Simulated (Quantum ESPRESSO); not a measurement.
# C (Diamond): converging a phonon run, part 3 of 4

Which settings are enough for the phonons of C (Diamond)?

Quantum ESPRESSO 7.5; DFT LDA, scalar-relativistic, plane waves, PseudoDojo norm-conserving pseudopotentials.

So far. Step 5 (Linear response at Γ): The acoustic modes at Γ come out as far as 1.4 cm⁻¹ from zero, where they should vanish, a small numerical error; the Born charges miss their sum rule by 3.8e-4 e, which is good. Step 6 (Zone-centre analysis): The rule moves no optical mode by more than 0.1 cm⁻¹. The relaxed cell has a = 3.537 Å (conventional setting).

**11. Self-consistent run for the response, k mesh 8×8×8**

scf.in reads:

```
 &control
    calculation='scf',
    prefix='x',
    outdir='./tmp',
    pseudo_dir='./pseudo',
    tprnfor=.true.,
    tstress=.true.,
 /
 &system
    ibrav=2,
    celldm(1)=6.68488073,
    nat=2,
    ntyp=1,
    ecutwfc=90.0,
    occupations='fixed',
    nbnd=6,
 /
 &electrons
    conv_thr=1.0d-12,
    mixing_beta=0.7,
    electron_maxstep=100,
 /
ATOMIC_SPECIES
 C      12.0110  C.upf
ATOMIC_POSITIONS crystal
 C      0.500000000   0.500000000   0.500000000
 C      0.250000000   0.250000000   0.250000000
K_POINTS automatic
 8 8 8 0 0 0
```

Command:

```sh
$ OMP_NUM_THREADS=1 mpirun -n 4 pw.x -nk 4 -in scf.in > scf.out
```

The log of the run:

```text
[banners, grids, parts of the stress and lines that vanish by symmetry left out]
[banner, memory and clock lines left out]
Program PWSCF v.7.5

[...]
kinetic-energy cutoff     =      90.0000  Ry
     charge density cutoff     =     360.0000  Ry
     scf convergence threshold =      1.0E-12
[...]
Exchange-correlation= SLA  PW   NOGX NOGC
                           (   1   4   0   0   0   0   0)
[...]
48 Sym. Ops., with inversion, found (24 have fractional translation)
[...]
number of k points=    29
[...]
End of self-consistent calculation
[...]
highest occupied, lowest unoccupied level (ev):    13.5787   17.7819
!    total energy              =     -24.12926799 Ry
[...]
convergence has been achieved in  11 iterations
[...]
atom    1 type  1   force =    -0.00000000    0.00000000   -0.00000000
     atom    2 type  1   force =     0.00000000   -0.00000000    0.00000000
     Total force =     0.000000     Total SCF correction =     0.000000
[...]
total   stress  (Ry/bohr**3)                   (kbar)     P=       -0.14
[...]
XML data file, charge density, pseudopotentials, collected wavefunctions
```

Elapsed: 1.6 s, on 4 MPI ranks of Arm Neoverse V1, shared host.

**12. Linear response at Γ, k mesh 8×8×8**

It starts from a fresh copy of the ground state of step 11.

ph.in reads:

```
phonons
 &inputph
    prefix='x',
    outdir='./tmp',
    fildyn='s.dyn',
    tr2_ph=1.0d-18,
    epsil=.true.,
 /
0.000000000000 0.000000000000 0.000000000000
```

Command:

```sh
$ OMP_NUM_THREADS=1 mpirun -n 4 ph.x -nk 4 -in ph.in > ph.out
```

The log of the run:

```text
[banners, grids, parts of the stress and lines that vanish by symmetry left out]
[banner, memory and clock lines left out]
Program PHONON v.7.5

[...]
Exchange-correlation= PW
                           (   1   4   0   0   0   0   0)
[...]
kinetic-energy cut-off    =      90.0000  Ry
     charge density cut-off    =     360.0000  Ry
     convergence threshold     =      1.0E-18
[...]
Exchange-correlation= PW
                           (   1   4   0   0   0   0   0)
[...]
q = (   0.0000000   0.0000000   0.0000000 )
     49 Sym.Ops. (with q -> -q+G )
     G cutoff =  407.5023  (   8609 G-vectors)     FFT grid: ( 32, 32, 32)
     number of k points=    29
[...]
Mode symmetry, O_h (m-3m)  point group:
[...]
Dielectric constant
[...]
End of electric fields calculation
          Dielectric constant in cartesian axis
          (       5.758647271      -0.000000000      -0.000000000 )
[...]
Ey  (       -0.00000       -0.00811       -0.00000 )
      Ez  (        0.00000        0.00000       -0.00811 )
           atom    2  C     Mean Z*:       -0.00811
      Ex  (       -0.00811       -0.00000       -0.00000 )
      Ey  (       -0.00000       -0.00811       -0.00000 )
      Ez  (       -0.00000       -0.00000       -0.00811 )
          Effective charges Sum: Mean:       -0.01623
[...]
Effective charges (d Force / dE) in cartesian axis with asr applied:
           atom    1  C     Mean Z*:        0.00000
[...]
atom    2  C     Mean Z*:       -0.00000
[...]
q = (    0.000000000   0.000000000   0.000000000 )
[...]
freq (    1) =      -0.034530 [THz] =      -1.151794 [cm-1]
     freq (    2) =      -0.034530 [THz] =      -1.151794 [cm-1]
     freq (    3) =      -0.034530 [THz] =      -1.151794 [cm-1]
     freq (    4) =      39.635057 [THz] =    1322.083199 [cm-1]
     freq (    5) =      39.635057 [THz] =    1322.083199 [cm-1]
     freq (    6) =      39.635057 [THz] =    1322.083199 [cm-1]
[...]
Mode symmetry, O_h (m-3m)  point group:
     freq (   1-   3) =         -1.2  [cm-1]   --> T_1u G_15  G_4- I
     freq (   4-   6) =       1322.1  [cm-1]   --> T_2g G_25' G_5+ R
```

Wall time 12 s (4 MPI ranks); 48 s of CPU time.

**13. Ground state, k mesh 10×10×10**

Edit scf.in of step 11 so:

```diff
@@ -28,2 +28,2 @@
 K_POINTS automatic
- 8 8 8 0 0 0
+ 10 10 10 0 0 0
```

Command:

```sh
$ OMP_NUM_THREADS=1 mpirun -n 4 pw.x -nk 4 -in scf.in > scf.out
```

The log of the run:

```text
[banners, grids, parts of the stress and lines that vanish by symmetry left out]
[banner, memory and clock lines left out]
Program PWSCF v.7.5

[...]
kinetic-energy cutoff     =      90.0000  Ry
     charge density cutoff     =     360.0000  Ry
     scf convergence threshold =      1.0E-12
[...]
Exchange-correlation= SLA  PW   NOGX NOGC
                           (   1   4   0   0   0   0   0)
[...]
48 Sym. Ops., with inversion, found (24 have fractional translation)
[...]
number of k points=    47
[...]
End of self-consistent calculation
[...]
highest occupied, lowest unoccupied level (ev):    13.5784   17.8172
!    total energy              =     -24.12932087 Ry
[...]
convergence has been achieved in  11 iterations
[...]
atom    1 type  1   force =     0.00000000    0.00000000   -0.00000000
     atom    2 type  1   force =     0.00000000    0.00000000    0.00000000
     Total force =     0.000000     Total SCF correction =     0.000000
[...]
total   stress  (Ry/bohr**3)                   (kbar)     P=       -0.18
[...]
XML data file, charge density, pseudopotentials, collected wavefunctions
```

Run time: 2 s. Hardware: 4 MPI ranks; 7.8 s of CPU time.

**14. Linear response at Γ, k mesh 10×10×10**

It starts from a fresh copy of the ground state of step 13.

ph.in is that of step 12.

Command:

```sh
$ OMP_NUM_THREADS=1 mpirun -n 4 ph.x -nk 4 -in ph.in > ph.out
```

The log of the run:

```text
[banners, grids, parts of the stress and lines that vanish by symmetry left out]
[banner, memory and clock lines left out]
Program PHONON v.7.5

[...]
Exchange-correlation= PW
                           (   1   4   0   0   0   0   0)
[...]
kinetic-energy cut-off    =      90.0000  Ry
     charge density cut-off    =     360.0000  Ry
     convergence threshold     =      1.0E-18
[...]
Exchange-correlation= PW
                           (   1   4   0   0   0   0   0)
[...]
q = (   0.0000000   0.0000000   0.0000000 )
     49 Sym.Ops. (with q -> -q+G )
     G cutoff =  407.5023  (   8609 G-vectors)     FFT grid: ( 32, 32, 32)
     number of k points=    47
[...]
Mode symmetry, O_h (m-3m)  point group:
[...]
Dielectric constant
[...]
End of electric fields calculation
          Dielectric constant in cartesian axis
          (       5.714614930       0.000000000       0.000000000 )
[...]
Ey  (        0.00000       -0.00124        0.00000 )
      Ez  (        0.00000        0.00000       -0.00124 )
           atom    2  C     Mean Z*:       -0.00124
      Ex  (       -0.00124        0.00000        0.00000 )
      Ey  (        0.00000       -0.00124        0.00000 )
      Ez  (       -0.00000        0.00000       -0.00124 )
          Effective charges Sum: Mean:       -0.00249
[...]
Effective charges (d Force / dE) in cartesian axis with asr applied:
           atom    1  C     Mean Z*:        0.00000
[...]
atom    2  C     Mean Z*:       -0.00000
[...]
q = (    0.000000000   0.000000000   0.000000000 )
[...]
freq (    1) =      -0.034030 [THz] =      -1.135122 [cm-1]
     freq (    2) =      -0.034030 [THz] =      -1.135122 [cm-1]
     freq (    3) =      -0.034030 [THz] =      -1.135122 [cm-1]
     freq (    4) =      39.626971 [THz] =    1321.813457 [cm-1]
     freq (    5) =      39.626971 [THz] =    1321.813457 [cm-1]
     freq (    6) =      39.626971 [THz] =    1321.813457 [cm-1]
[...]
Mode symmetry, O_h (m-3m)  point group:
     freq (   1-   3) =         -1.1  [cm-1]   --> T_1u G_15  G_4- I
     freq (   4-   6) =       1321.8  [cm-1]   --> T_2g G_25' G_5+ R
```

Run time: 17 s. Hardware: 4 MPI ranks.

**15. Linear response at Γ, k mesh 12×12×12**

It starts from a fresh copy of the ground state of step 4.

ph.in is that of step 14.

The log of the run:

```text
[banners, grids, parts of the stress and lines that vanish by symmetry left out]
[banner, memory and clock lines left out]
Program PHONON v.7.5

[...]
Exchange-correlation= PW
                           (   1   4   0   0   0   0   0)
[...]
kinetic-energy cut-off    =      90.0000  Ry
     charge density cut-off    =     360.0000  Ry
     convergence threshold     =      1.0E-18
[...]
Exchange-correlation= PW
                           (   1   4   0   0   0   0   0)
[...]
q = (   0.0000000   0.0000000   0.0000000 )
     49 Sym.Ops. (with q -> -q+G )
     G cutoff =  407.5023  (   8609 G-vectors)     FFT grid: ( 32, 32, 32)
     number of k points=    72
[...]
Mode symmetry, O_h (m-3m)  point group:
[...]
Dielectric constant
[...]
End of electric fields calculation
          Dielectric constant in cartesian axis
          (       5.706388184      -0.000000000      -0.000000000 )
[...]
Ey  (       -0.00000       -0.00019       -0.00000 )
      Ez  (       -0.00000       -0.00000       -0.00019 )
           atom    2  C     Mean Z*:       -0.00019
      Ex  (       -0.00019       -0.00000       -0.00000 )
      Ey  (       -0.00000       -0.00019        0.00000 )
      Ez  (        0.00000        0.00000       -0.00019 )
          Effective charges Sum: Mean:       -0.00038
[...]
Effective charges (d Force / dE) in cartesian axis with asr applied:
           atom    1  C     Mean Z*:        0.00000
[...]
atom    2  C     Mean Z*:       -0.00000
[...]
q = (    0.000000000   0.000000000   0.000000000 )
[...]
freq (    1) =      -0.042686 [THz] =      -1.423854 [cm-1]
     freq (    2) =      -0.042686 [THz] =      -1.423854 [cm-1]
     freq (    3) =      -0.042686 [THz] =      -1.423854 [cm-1]
     freq (    4) =      39.626078 [THz] =    1321.783680 [cm-1]
     freq (    5) =      39.626078 [THz] =    1321.783680 [cm-1]
     freq (    6) =      39.626078 [THz] =    1321.783680 [cm-1]
[...]
Mode symmetry, O_h (m-3m)  point group:
     freq (   1-   3) =         -1.4  [cm-1]   --> T_1u G_15  G_4- I
     freq (   4-   6) =       1321.8  [cm-1]   --> T_2g G_25' G_5+ R
```

Run time: 25 s. Hardware: 4 MPI ranks; 99 s of CPU time.

The highest optical mode lies at 1321.8 cm⁻¹, -0.0 from the run before.

**16. Ground state, k mesh 14×14×14**

Edit scf.in of step 13 so:

```diff
@@ -28,2 +28,2 @@
 K_POINTS automatic
- 10 10 10 0 0 0
+ 14 14 14 0 0 0
```

Command:

```sh
$ OMP_NUM_THREADS=1 mpirun -n 4 pw.x -nk 4 -in scf.in > scf.out
```

The log of the run:

```text
[banners, grids, parts of the stress and lines that vanish by symmetry left out]
[banner, memory and clock lines left out]
Program PWSCF v.7.5

[...]
kinetic-energy cutoff     =      90.0000  Ry
     charge density cutoff     =     360.0000  Ry
     scf convergence threshold =      1.0E-12
[...]
Exchange-correlation= SLA  PW   NOGX NOGC
                           (   1   4   0   0   0   0   0)
[...]
48 Sym. Ops., with inversion, found (24 have fractional translation)
[...]
number of k points=   104
[...]
End of self-consistent calculation
[...]
highest occupied, lowest unoccupied level (ev):    13.5783   17.7793
!    total energy              =     -24.12932653 Ry
[...]
convergence has been achieved in  11 iterations
[...]
atom    1 type  1   force =     0.00000000    0.00000000    0.00000000
     atom    2 type  1   force =     0.00000000    0.00000000    0.00000000
     Total force =     0.000000     Total SCF correction =     0.000000
[...]
total   stress  (Ry/bohr**3)                   (kbar)     P=       -0.19
[...]
XML data file, charge density, pseudopotentials, collected wavefunctions
```

Elapsed: 3.6 s, on 4 MPI ranks.

**17. Linear response at Γ, k mesh 14×14×14**

It starts from a fresh copy of the ground state of step 16.

ph.in is that of step 15.

Command:

```sh
$ OMP_NUM_THREADS=1 mpirun -n 4 ph.x -nk 4 -in ph.in > ph.out
```

The log of the run:

```text
[banners, grids, parts of the stress and lines that vanish by symmetry left out]
[banner, memory and clock lines left out]
Program PHONON v.7.5

[...]
Exchange-correlation= PW
                           (   1   4   0   0   0   0   0)
[...]
kinetic-energy cut-off    =      90.0000  Ry
     charge density cut-off    =     360.0000  Ry
     convergence threshold     =      1.0E-18
[...]
Exchange-correlation= PW
                           (   1   4   0   0   0   0   0)
[...]
q = (   0.0000000   0.0000000   0.0000000 )
     49 Sym.Ops. (with q -> -q+G )
     G cutoff =  407.5023  (   8609 G-vectors)     FFT grid: ( 32, 32, 32)
     number of k points=   104
[...]
Mode symmetry, O_h (m-3m)  point group:
[...]
Dielectric constant
[...]
End of electric fields calculation
          Dielectric constant in cartesian axis
          (       5.704842202       0.000000000       0.000000000 )
[...]
Ey  (        0.00000       -0.00002       -0.00000 )
      Ez  (        0.00000       -0.00000       -0.00002 )
           atom    2  C     Mean Z*:       -0.00002
      Ex  (       -0.00002        0.00000        0.00000 )
      Ey  (        0.00000       -0.00002        0.00000 )
      Ez  (        0.00000        0.00000       -0.00002 )
          Effective charges Sum: Mean:       -0.00005
[...]
Effective charges (d Force / dE) in cartesian axis with asr applied:
           atom    1  C     Mean Z*:        0.00000
[...]
atom    2  C     Mean Z*:       -0.00000
[...]
q = (    0.000000000   0.000000000   0.000000000 )
[...]
freq (    1) =      -0.037181 [THz] =      -1.240220 [cm-1]
     freq (    2) =      -0.037181 [THz] =      -1.240220 [cm-1]
     freq (    3) =      -0.037181 [THz] =      -1.240220 [cm-1]
     freq (    4) =      39.625955 [THz] =    1321.779590 [cm-1]
     freq (    5) =      39.625955 [THz] =    1321.779590 [cm-1]
     freq (    6) =      39.625955 [THz] =    1321.779590 [cm-1]
[...]
Mode symmetry, O_h (m-3m)  point group:
     freq (   1-   3) =         -1.2  [cm-1]   --> T_1u G_15  G_4- I
     freq (   4-   6) =       1321.8  [cm-1]   --> T_2g G_25' G_5+ R
```

The job ended after 35 s (4 MPI ranks; 2.3 min of CPU time).

The highest optical mode lies at 1321.8 cm⁻¹, +0.0 from the run before.

(Part 3 of 4 ends here.)

[Host names and launcher messages were left out of these logs when they were recorded.]

[Logs are printed without paths, hosts, clocks, repeated set-up lines and the standing remarks that a program may print on its own settings, such as how far it seeks lower states.]

[Hosts, paths, dates, database ids (printed as entryN), source tags and the programs' standing remarks are cut or masked in the printed files.]
